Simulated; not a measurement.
# The self-interstitial Mo_i (8-fold void) in Na2MoO4 (Fd-3m) at charge 0

How does the lattice of Na2MoO4 (Fd-3m) respond to Mo_i (8-fold void) at charge 0, and which states lie at the filling edge? The model is a cell of 56 host atoms with 1 Mo put in.

Method: plane-wave PAW DFT, PBEsol; relaxation and single points of a defect supercell.

**1. The structure**

The cell holds 57 atoms: 16 Na, 9 Mo and 32 O. Its edges and angles: a = 9.086 Å, b = 9.086 Å, c = 9.086 Å, α = 90.0°, β = 90.0°, γ = 90.0°. It derives from Na2MoO4 (space group Fd-3m). Nearest the centre at fractional (0.000, 1.000, 0.000): Mo57 at 0.00 Å, Na1 at 1.97 Å, Na15 at 1.97 Å, Na6 at 1.97 Å, Na12 at 1.97 Å, O46 at 2.16 Å, O41 at 2.16 Å, O55 at 2.16 Å.

The host's dielectric constants go in as inputs: 2.94 for the electrons alone, 6.43 with the ions, from a response run on this crystal (DFPT, PBEsol) at that run's own cell.

The cell's shortest repeat is 9.1 Å.

**2. Relaxing the atoms, PBEsol**

Random displacements of about 0.05 Å break the site symmetry at the start, so that the relaxation can reach a distorted minimum if there is one. Forces are taken at one point at (¼, ¼, ¼).

A first try with fixed occupations did not converge (100 cycles in all, 57 s). This run has a Fermi–Dirac width of 0.01 eV.

Contents of q0.relax_smeared/input.yaml:

```yaml
crystal:
  lattice:
    - [9.08573038, 0.0, 0.0]
    - [0.0, 9.08573038, 0.0]
    - [0.0, 0.0, 9.08573038]
  atoms:
    - { symbol: Na, position: [0.125, 0.125, 0.125] }
    - { symbol: Na, position: [0.125, 0.625, 0.625] }
    - { symbol: Na, position: [0.625, 0.125, 0.625] }
    - { symbol: Na, position: [0.625, 0.625, 0.125] }
    - { symbol: Na, position: [0.125, 0.375, 0.375] }
    - { symbol: Na, position: [0.125, 0.875, 0.875] }
    - { symbol: Na, position: [0.625, 0.375, 0.875] }
    - { symbol: Na, position: [0.625, 0.875, 0.375] }
    - { symbol: Na, position: [0.375, 0.375, 0.125] }
    - { symbol: Na, position: [0.375, 0.875, 0.625] }
    - { symbol: Na, position: [0.875, 0.375, 0.625] }
    - { symbol: Na, position: [0.875, 0.875, 0.125] }
    - { symbol: Na, position: [0.375, 0.125, 0.375] }
    - { symbol: Na, position: [0.375, 0.625, 0.875] }
    - { symbol: Na, position: [0.875, 0.125, 0.875] }
    - { symbol: Na, position: [0.875, 0.625, 0.375] }
    - { symbol: Mo, position: [0.0, 0.0, 0.5] }
    - { symbol: Mo, position: [0.0, 0.5, 0.0] }
    - { symbol: Mo, position: [0.5, 0.0, 0.0] }
    - { symbol: Mo, position: [0.5, 0.5, 0.5] }
    - { symbol: Mo, position: [0.25, 0.25, 0.75] }
    - { symbol: Mo, position: [0.25, 0.75, 0.25] }
    - { symbol: Mo, position: [0.75, 0.25, 0.25] }
    - { symbol: Mo, position: [0.75, 0.75, 0.75] }
    - { symbol: O, position: [0.36275759, 0.36275759, 0.86275759] }
    - { symbol: O, position: [0.36275759, 0.86275759, 0.36275759] }
    - { symbol: O, position: [0.86275759, 0.36275759, 0.36275759] }
    - { symbol: O, position: [0.86275759, 0.86275759, 0.86275759] }
    - { symbol: O, position: [0.38724241, 0.11275759, 0.11275759] }
    - { symbol: O, position: [0.38724241, 0.61275759, 0.61275759] }
    - { symbol: O, position: [0.88724241, 0.11275759, 0.61275759] }
    - { symbol: O, position: [0.88724241, 0.61275759, 0.11275759] }
    - { symbol: O, position: [0.11275759, 0.11275759, 0.38724241] }
    - { symbol: O, position: [0.11275759, 0.61275759, 0.88724241] }
    - { symbol: O, position: [0.61275759, 0.11275759, 0.88724241] }
    - { symbol: O, position: [0.61275759, 0.61275759, 0.38724241] }
    - { symbol: O, position: [0.11275759, 0.38724241, 0.11275759] }
    - { symbol: O, position: [0.11275759, 0.88724241, 0.61275759] }
    - { symbol: O, position: [0.61275759, 0.38724241, 0.61275759] }
    - { symbol: O, position: [0.61275759, 0.88724241, 0.11275759] }
    - { symbol: O, position: [0.13724241, 0.13724241, 0.86275759] }
    - { symbol: O, position: [0.13724241, 0.63724241, 0.36275759] }
    - { symbol: O, position: [0.63724241, 0.13724241, 0.36275759] }
    - { symbol: O, position: [0.63724241, 0.63724241, 0.86275759] }
    - { symbol: O, position: [0.13724241, 0.36275759, 0.63724241] }
    - { symbol: O, position: [0.13724241, 0.86275759, 0.13724241] }
    - { symbol: O, position: [0.63724241, 0.36275759, 0.13724241] }
    - { symbol: O, position: [0.63724241, 0.86275759, 0.63724241] }
    - { symbol: O, position: [0.38724241, 0.38724241, 0.38724241] }
    - { symbol: O, position: [0.38724241, 0.88724241, 0.88724241] }
    - { symbol: O, position: [0.88724241, 0.38724241, 0.88724241] }
    - { symbol: O, position: [0.88724241, 0.88724241, 0.38724241] }
    - { symbol: O, position: [0.36275759, 0.13724241, 0.63724241] }
    - { symbol: O, position: [0.36275759, 0.63724241, 0.13724241] }
    - { symbol: O, position: [0.86275759, 0.13724241, 0.13724241] }
    - { symbol: O, position: [0.86275759, 0.63724241, 0.63724241] }
  supercell: [1, 1, 1]
  defects: [{ interstitial: { symbol: Mo, position: [0.0, 1.0, 0.0] } }]
basis:
  ecutwfc: 420
  xc_grid: 2
hamiltonian:
  xc: pbesol
kpoints:
  mp_grid: { grid: [1, 1, 1], shift: [0.25, 0.25, 0.25] }
scf:
  occupations: { method: fermi_dirac, width: 0.01 }
  max_iter: 100
output:
  forces: true
  charged_corrections: { epsilon: 2.94, static_epsilon: 6.43 }
relax:
  f_tol: 0.02
  max_steps: 80
  random_displacement: { amplitude: 0.05, seed: 2119 }
checkpoint:
  write: "../q0.relax_smeared.run"
  compress: false
  write_wavefunctions: true
  write_every: 100000
```

The run is started by

```
$ dft run input.yaml --threads 4 --pin off --max-ram 7536MiB --backend cpu --events-out ev --progress --plain --runs-dir out
```

Numbers of over 12 decimals in the logs are rounded to 6 here.

Log:

```text
[... repeated set-up lines and file paths are left out, and long positions are rounded to six places ...]
Engine: dft, aarch64-unknown-linux-gnu
Pseudopotentials: kind: paw
Pseudopotential: Na, paw, valence charge 9, recommended cutoff 420 eV (normal), Na.paw
Pseudopotential: Mo, paw, valence charge 14, recommended cutoff 420 eV (normal), Mo.paw
Pseudopotential: O, paw, valence charge 6, recommended cutoff 420 eV (normal), O.paw
Functional definition: PBEsol
  exchange = pbesol_x
  correlation = pbesol_c
Crystal: 57 atoms, lattice volume = 750.032 Å³
Basis set: ecut = 420 eV, 14771 PW (Γ), exchange–correlation on 128×128×128 points (8 copies of the dense FFT grid, shifted against one another)
Bands: 288, of which v1, the nominal top of the filled ones, is band 231 counted from 1 (230 counted from 0)
Symmetry: 1 space group operations
k-points: 1
Non-local potential: Na, projectors of the file, l = 0: 3, l = 1: 2, l = 2: 1
Non-local potential: Mo, projectors of the file, l = 0: 3, l = 1: 2, l = 2: 2, l = 3: 1
Non-local potential: O, projectors of the file, l = 0: 2, l = 1: 2, l = 2: 1
PAW form: soft (Blöchl's): semilocal exchange-correlation on the pseudo side does not see the compensation charge
PAW frozen core: Na, regenerated for the run's functional, and the local potential with it (the file was generated under x = pbe(κ = 0.804, μ = 0.219515), c = pbe(β = 0.066725))
PAW frozen core: Mo, regenerated for the run's functional, and the local potential with it (the file was generated under x = pbe(κ = 0.804, μ = 0.219515), c = pbe(β = 0.066725))
PAW frozen core: O, regenerated for the run's functional, and the local potential with it (the file was generated under x = pbe(κ = 0.804, μ = 0.219515), c = pbe(β = 0.066725))
PAW one-centre angular grid: Na, 110 points (default); XC on 64 Gauss nodes
PAW one-centre angular grid: Mo, 590 points (default); XC on 64 Gauss nodes
PAW one-centre angular grid: O, 110 points (default); XC on 64 Gauss nodes
Initial density: superposition of atomic densities (neutral atoms: chi_scale 0, normalization atom), corrected by the library's trained network
Initial wavefunctions: pseudopotential atomic-orbital guess
Functional: x = pbesol(κ = 0.804, μ = 0.123457), c = pbesol(β = 0.046)
SCF iter   1: F=—  HF=-85656.674946 eV  |F-HF|=—  |Δ(HF+E_count)|=         —  Δρ=2.88e-2  dr2=8.89e0  ethr=1.77e-3  ⟨swp⟩=6.0  Hψ=955  notcnv=0  defer=39
preconditioner: auto → LDOS  [insulator: Δε(μ)=0.077 eV  Ē_g=15.602 eV  σ=0.010 eV  W_gap=0.96  n_scr=202 (ndim 8)  ℏωp=25.7 eV  f_vac=0.048  D(μ)=8.16/eV (n_scr^D=32)  ε∞_Penn≈3.7  β→1.0]
SCF iter   2: F=—  HF=-85657.090592 eV  |F-HF|=—  |Δ(HF+E_count)|=   4.16e-1  Δρ=4.25e-2  dr2=1.12e1  ethr=1.77e-3  ⟨swp⟩=2.0  Hψ=563  notcnv=0  defer=49
SCF iter   3: F=—  HF=-85655.634124 eV  |F-HF|=—  |Δ(HF+E_count)|=    1.46e0  Δρ=2.02e-2  dr2=4.84e0  ethr=1.77e-3  ⟨swp⟩=2.0  Hψ=522  notcnv=0  defer=49
SCF iter   4: F=—  HF=-85655.321864 eV  |F-HF|=—  |Δ(HF+E_count)|=   3.12e-1  Δρ=1.19e-2  dr2=9.91e-1  ethr=1.05e-3  ⟨swp⟩=2.0  Hψ=353  notcnv=0  defer=39
SCF iter   5: F=—  HF=-85655.290371 eV  |F-HF|=—  |Δ(HF+E_count)|=   3.15e-2  Δρ=8.94e-3  dr2=3.99e-1  ethr=2.14e-4  ⟨swp⟩=2.0  Hψ=335  notcnv=0  defer=39
SCF iter   6: F=—  HF=-85655.252727 eV  |F-HF|=—  |Δ(HF+E_count)|=   3.76e-2  Δρ=4.27e-3  dr2=8.34e-2  ethr=8.63e-5  ⟨swp⟩=3.0  Hψ=264  notcnv=0  defer=43
SCF iter   7: F=—  HF=-85655.249574 eV  |F-HF|=—  |Δ(HF+E_count)|=   3.15e-3  Δρ=5.86e-3  dr2=1.29e-1  ethr=1.81e-5  ⟨swp⟩=4.0  Hψ=488  notcnv=0  defer=43
SCF iter   8: F=—  HF=-85655.244449 eV  |F-HF|=—  |Δ(HF+E_count)|=   5.13e-3  Δρ=5.13e-3  dr2=8.87e-2  ethr=1.81e-5  ⟨swp⟩=2.0  Hψ=518  notcnv=0  defer=46
SCF iter   9: F=—  HF=-85655.240562 eV  |F-HF|=—  |Δ(HF+E_count)|=   3.89e-3  Δρ=2.70e-3  dr2=2.70e-2  ethr=1.81e-5  ⟨swp⟩=2.0  Hψ=242  notcnv=0  defer=46
SCF iter  10: F=—  HF=-85655.239294 eV  |F-HF|=—  |Δ(HF+E_count)|=   1.27e-3  Δρ=1.61e-3  dr2=9.71e-3  ethr=5.84e-6  ⟨swp⟩=2.0  Hψ=470  notcnv=0  defer=49
SCF iter  11: F=—  HF=-85655.246180 eV  |F-HF|=—  |Δ(HF+E_count)|=   6.89e-3  Δρ=4.52e-4  dr2=1.10e-3  ethr=2.10e-6  ⟨swp⟩=2.0  Hψ=240  notcnv=0  defer=49
SCF iter  12: F=—  HF=-85655.246157 eV  |F-HF|=—  |Δ(HF+E_count)|=   2.27e-5  Δρ=3.49e-4  dr2=5.00e-4  ethr=2.39e-7  ⟨swp⟩=2.0  Hψ=464  notcnv=0  defer=49
SCF iter  13: F=—  HF=-85655.246138 eV  |F-HF|=—  |Δ(HF+E_count)|=   1.84e-5  Δρ=1.48e-4  dr2=1.02e-4  ethr=1.08e-7  ⟨swp⟩=1.0  Hψ=288  notcnv=0  defer=49
SCF iter  14: F=—  HF=-85655.246153 eV  |F-HF|=—  |Δ(HF+E_count)|=   1.50e-5  Δρ=2.52e-4  dr2=2.38e-4  ethr=2.21e-8  ⟨swp⟩=2.0  Hψ=464  notcnv=0  defer=49  recentre
SCF iter  15: F=—  HF=-85655.246142 eV  |F-HF|=—  |Δ(HF+E_count)|=   1.17e-5  Δρ=8.21e-5  dr2=2.60e-5  ethr=2.21e-8  ⟨swp⟩=2.0  Hψ=464  notcnv=0  defer=49
SCF iter  16: F=-85655.246142 eV  HF=-85655.246142 eV  |F-HF|=7.82e-7  |Δ(HF+E_count)|=   7.06e-7  Δρ=2.16e-5  dr2=3.23e-6  ethr=2.16e-9  ⟨swp⟩=2.0  Hψ=758  notcnv=0
SCF 1 converged in 16 iterations: F = -85655.246142 eV  dr2 = 3.23e-6
  greatest PAW one-centre occupation: 1.005 electrons in one spin orbital (limit 2), on the Na atom at site 14 (counted from 0), in its partial waves of l = 1
relax step   1: F+E_penalty+E_count = -85655.24614169 eV  Δ(F+E_penalty+E_count) = +0.000e0 eV  max|allowed force component| = 5.241e0 eV/Å  Δτ_max = 0.0000 Å  (16 SCF iters, dr2 threshold 1.00e-5 eV, accepted)
[... the SCF cycles and remarks between the steps are left out from here to the last step ...]
relax step   2: F+E_penalty+E_count = -85660.20877993 eV  Δ(F+E_penalty+E_count) = -4.963e0 eV  max|allowed force component| = 2.277e0 eV/Å  Δτ_max = 0.1979 Å  (27 SCF iters, dr2 threshold 1.00e-4 eV, accepted)
relax step   3: F+E_penalty+E_count = -85662.00850977 eV  Δ(F+E_penalty+E_count) = -1.800e0 eV  max|allowed force component| = 1.231e0 eV/Å  Δτ_max = 0.2000 Å  (20 SCF iters, dr2 threshold 1.00e-4 eV, accepted)
relax step   4: F+E_penalty+E_count = -85662.78763842 eV  Δ(F+E_penalty+E_count) = -7.791e-1 eV  max|allowed force component| = 5.025e-1 eV/Å  Δτ_max = 0.2000 Å  (13 SCF iters, dr2 threshold 1.00e-4 eV, accepted)
relax step   5: F+E_penalty+E_count = -85663.06562108 eV  Δ(F+E_penalty+E_count) = -2.780e-1 eV  max|allowed force component| = 4.237e-1 eV/Å  Δτ_max = 0.2000 Å  (11 SCF iters, dr2 threshold 4.21e-5 eV, accepted)
relax step   6: F+E_penalty+E_count = -85663.15209422 eV  Δ(F+E_penalty+E_count) = -8.647e-2 eV  max|allowed force component| = 3.157e-1 eV/Å  Δτ_max = 0.0776 Å  (9 SCF iters, dr2 threshold 2.99e-5 eV, accepted)
[...]
relax step  26: F+E_penalty+E_count = -85667.65774098 eV  Δ(F+E_penalty+E_count) = -1.787e-3 eV  max|allowed force component| = 3.331e-2 eV/Å  Δτ_max = 0.0112 Å  (10 SCF iters, accepted)
relax step  27: F+E_penalty+E_count = -85667.65858851 eV  Δ(F+E_penalty+E_count) = -8.475e-4 eV  max|allowed force component| = 2.158e-2 eV/Å  Δτ_max = 0.0111 Å  (9 SCF iters, accepted)
relax step  28: F+E_penalty+E_count = -85667.65909811 eV  Δ(F+E_penalty+E_count) = -5.096e-4 eV  max|allowed force component| = 1.997e-2 eV/Å  Δτ_max = 0.0118 Å  (9 SCF iters, accepted)
relax step  29: F+E_penalty+E_count = -85667.65978702 eV  Δ(F+E_penalty+E_count) = -6.889e-4 eV  max|allowed force component| = 2.892e-2 eV/Å  Δτ_max = 0.0215 Å  (9 SCF iters, accepted)
relax step  30: F+E_penalty+E_count = -85667.66058230 eV  Δ(F+E_penalty+E_count) = -7.953e-4 eV  max|allowed force component| = 4.129e-2 eV/Å  Δτ_max = 0.0367 Å  (9 SCF iters, dr2 threshold 7.16e-7 eV, accepted)
relax step  31: F+E_penalty+E_count = -85667.66138515 eV  Δ(F+E_penalty+E_count) = -8.029e-4 eV  max|allowed force component| = 2.289e-2 eV/Å  Δτ_max = 0.0417 Å  (8 SCF iters, dr2 threshold 1.71e-6 eV, accepted)
relax step  32: F+E_penalty+E_count = -85667.66230223 eV  Δ(F+E_penalty+E_count) = -9.171e-4 eV  max|allowed force component| = 1.217e-2 eV/Å  Δτ_max = 0.0535 Å  (10 SCF iters, accepted)
relax step  33: F+E_penalty+E_count = -85667.67118682 eV  Δ(F+E_penalty+E_count) = -8.885e-3 eV  max|allowed force component| = 1.079e-1 eV/Å  Δτ_max = 0.1955 Å  (12 SCF iters, accepted)
relax step  34: F+E_penalty+E_count = -85667.68657736 eV  Δ(F+E_penalty+E_count) = -1.539e-2 eV  max|allowed force component| = 1.512e-1 eV/Å  Δτ_max = 0.1957 Å  (10 SCF iters, dr2 threshold 3.29e-6 eV, accepted)
relax step  35: F+E_penalty+E_count = -85667.69103319 eV  Δ(F+E_penalty+E_count) = -4.456e-3 eV  max|allowed force component| = 1.939e-1 eV/Å  Δτ_max = 0.0905 Å  (8 SCF iters, dr2 threshold 2.28e-5 eV, accepted)
relax step  36: F+E_penalty+E_count = -85667.69957666 eV  Δ(F+E_penalty+E_count) = -8.543e-3 eV  max|allowed force component| = 2.284e-1 eV/Å  Δτ_max = 0.0771 Å  (7 SCF iters, dr2 threshold 3.76e-5 eV, accepted)
relax step  37: F+E_penalty+E_count = -85667.70432762 eV  Δ(F+E_penalty+E_count) = -4.751e-3 eV  max|allowed force component| = 1.424e-1 eV/Å  Δτ_max = 0.0462 Å  (7 SCF iters, dr2 threshold 5.22e-5 eV, accepted)
relax step  38: F+E_penalty+E_count = -85667.70790190 eV  Δ(F+E_penalty+E_count) = -3.574e-3 eV  max|allowed force component| = 4.377e-2 eV/Å  Δτ_max = 0.0292 Å  (7 SCF iters, dr2 threshold 7.88e-6 eV, accepted)
relax step  39: F+E_penalty+E_count = -85667.70866507 eV  Δ(F+E_penalty+E_count) = -7.632e-4 eV  max|allowed force component| = 2.268e-2 eV/Å  Δτ_max = 0.0090 Å  (9 SCF iters, accepted)
relax step  40: F+E_penalty+E_count = -85667.70870350 eV  Δ(F+E_penalty+E_count) = -3.842e-5 eV  max|allowed force component| = 2.770e-2 eV/Å  Δτ_max = 0.0087 Å  (9 SCF iters, accepted)
SCF iter   1: F=—  HF=-85667.705393 eV  |F-HF|=—  |Δ(HF+E_count)|=         —  Δρ=3.02e-4  dr2=3.59e-4  ethr=1.19e-6  ⟨swp⟩=4.0  Hψ=608  notcnv=0  defer=43
SCF iter   2: F=—  HF=-85667.705288 eV  |F-HF|=—  |Δ(HF+E_count)|=   1.04e-4  Δρ=1.68e-4  dr2=1.22e-4  ethr=7.77e-8  ⟨swp⟩=2.0  Hψ=333  notcnv=0  defer=43
SCF iter   3: F=—  HF=-85667.705278 eV  |F-HF|=—  |Δ(HF+E_count)|=   1.02e-5  Δρ=1.03e-4  dr2=1.14e-4  ethr=2.63e-8  ⟨swp⟩=2.0  Hψ=428  notcnv=0  defer=43
SCF iter   4: F=—  HF=-85667.705296 eV  |F-HF|=—  |Δ(HF+E_count)|=   1.82e-5  Δρ=5.94e-5  dr2=5.56e-5  ethr=2.46e-8  ⟨swp⟩=2.0  Hψ=426  notcnv=0  defer=43
SCF iter   5: F=—  HF=-85667.708846 eV  |F-HF|=—  |Δ(HF+E_count)|=   3.55e-3  Δρ=1.94e-5  dr2=1.59e-6  ethr=1.20e-8  ⟨swp⟩=2.0  Hψ=467  notcnv=0  defer=43
SCF iter   6: F=—  HF=-85667.708847 eV  |F-HF|=—  |Δ(HF+E_count)|=   1.09e-6  Δρ=9.40e-6  dr2=4.71e-7  ethr=3.45e-10  ⟨swp⟩=2.0  Hψ=351  notcnv=0  defer=43
SCF iter   7: F=—  HF=-85667.708847 eV  |F-HF|=—  |Δ(HF+E_count)|=   3.72e-7  Δρ=5.64e-6  dr2=2.62e-7  ethr=1.02e-10  ⟨swp⟩=2.0  Hψ=371  notcnv=0  defer=43
SCF iter   8: F=-85667.708847 eV  HF=-85667.708847 eV  |F-HF|=1.51e-8  |Δ(HF+E_count)|=   2.63e-8  Δρ=1.95e-6  dr2=3.07e-8  ethr=2.16e-11  ⟨swp⟩=2.0  Hψ=882  notcnv=0
SCF 41 converged in 8 iterations: F = -85667.708847 eV  dr2 = 3.07e-8
relax step  41: F+E_penalty+E_count = -85667.70884744 eV  Δ(F+E_penalty+E_count) = -1.439e-4 eV  max|allowed force component| = 6.521e-3 eV/Å  Δτ_max = 0.0027 Å  (8 SCF iters, accepted)
NSCF: frozen V_eff on 1 k-points
the band table was solved once a step of the walk had ended and its energy, with any forces and stress, was formed, with the checks that follow a solve (1000 applications of the Hamiltonian). They found nothing against the state; [...]
SCF converged after 8 iterations
Free energy (F): -85667.708847 eV
Harris-Foulkes:  -85667.708847 eV  (|F-HF|=1.51e-8)
Internal energy: -85667.708847 eV  (E = F + TS)
E sigma→0 (E₀):  -85667.708847 eV
Fermi energy:    8.412797 eV
--- Per-component energies (eV) ---
  E_band       = -5537.893323
  E_kinetic    = 11478.631889
  E_local      = -42932.411189  (includes V_loc(G=0)·N_el)
  E_nonlocal   = 4694.279748
  E_hartree    = 15052.513383
  E_xc         = -4576.708739
  E_vxc        = -5826.703420  (∫ρ·V_xc dr)
  E_paw        = -37213.410699  (= ΣΔE_a)
  E_vpaw       = -3056.796137  (= ΣTr[D̂ρ^β])
  E_aug_tail   = 0.078513  (compensation charges beyond the density's cutoff)
  E_ewald      = -32174.569761
  E_core_change = 3.888007  (= ΣΔE_core)
  E_smearing   = -0.000000  (= −TS)
  E_closure    = 0.000000  (closes the sum)
  Σ components = -85667.708847   (vs F -85667.708847, Δ=0.00e0)
--- Forces (eV/Å), atoms counted from 1 ---
  atom   1  Na     0.00003246    -0.00009083    -0.00013033
  atom   2  Na     0.00026061     0.00087001    -0.00005061
  [... 3 atoms left out ...]
  atom   6  Na    -0.00220090     0.00080858    -0.00082929
  [... 5 atoms left out ...]
  atom  12  Na     0.00020279     0.00010193    -0.00024825
  [... 2 atoms left out ...]
  atom  15  Na     0.00057890    -0.00203032    -0.00065960
  [... 12 atoms left out ...]
  atom  28  O     -0.00146786    -0.00173057    -0.00087701
  [... 8 atoms left out ...]
  atom  37  O      0.00011314     0.00027067     0.00118582
  [... 3 atoms left out ...]
  atom  41  O     -0.00022591    -0.00035778     0.00559384
  [... 4 atoms left out ...]
  atom  46  O     -0.00044010    -0.00060021    -0.00011750
  [... 8 atoms left out ...]
  atom  55  O     -0.00046629    -0.00026796     0.00003524
  [... 1 atom left out ...]
  atom  57  Mo     0.00155944     0.00282694     0.00486816
  max |Σ_I F_I| component: 2.33e-4 eV/Å
--- Band table (eV) ---
  k-point 0: bands = ["-55.6167", "-55.6167", "-55.6045", "-55.6045", [... 280 left out ...] "14.4717", "14.6844", "14.7334", "14.9052"]
--- Relaxed structure (41 steps of the walk, 41 accepted, 0 SCFs on fresh bases) ---
  F+E_penalty+E_count = -85667.70884744 eV   max|allowed force component| = 6.521e-3 eV/Å
  atoms:
    - { symbol: Na, position: [0.144969, 0.144936, 0.111758] }
    - { symbol: Na, position: [0.127278, 0.625836, 0.631115] }
    [... 3 atoms left out ...]
    - { symbol: Na, position: [0.147128, 0.846767, 0.943857] }
    [... 5 atoms left out ...]
    - { symbol: Na, position: [0.870210, 0.870174, 0.118081] }
    [... 2 atoms left out ...]
    - { symbol: Na, position: [0.847026, 0.146915, 0.943500] }
    [... 12 atoms left out ...]
    - { symbol: O, position: [0.883808, 0.883885, 0.853491] }
    [... 8 atoms left out ...]
    - { symbol: O, position: [0.104405, 0.394776, 0.123415] }
    [... 3 atoms left out ...]
    - { symbol: O, position: [0.104638, 0.104442, 0.882482] }
    [... 4 atoms left out ...]
    - { symbol: O, position: [0.131334, 0.874418, 0.184061] }
    [... 8 atoms left out ...]
    - { symbol: O, position: [0.874337, 0.131234, 0.183802] }
    [... 1 atom left out ...]
    - { symbol: Mo, position: [0.026889, 0.026220, -0.294125] }
```

Wall time 8.3 min (4 threads of Arm Neoverse V1, shared host); peak memory 1.5 GiB.

(Part 1 of 2 ends here.)

[Logs are printed without paths, hosts, clocks, repeated set-up lines and the standing remarks that a program may print on its own settings, such as how far it seeks lower states.]

[Hosts, paths, dates, database ids (printed as entryN), source tags and the programs' standing remarks are cut or masked in the printed files.]

[A defect's name tells the site on which it was built; relaxed atoms can leave that site.]

[For some hosts the program warned that the k-mesh of the response run may be too coarse for force constants and the static dielectric constant; such warnings are not shown here.]
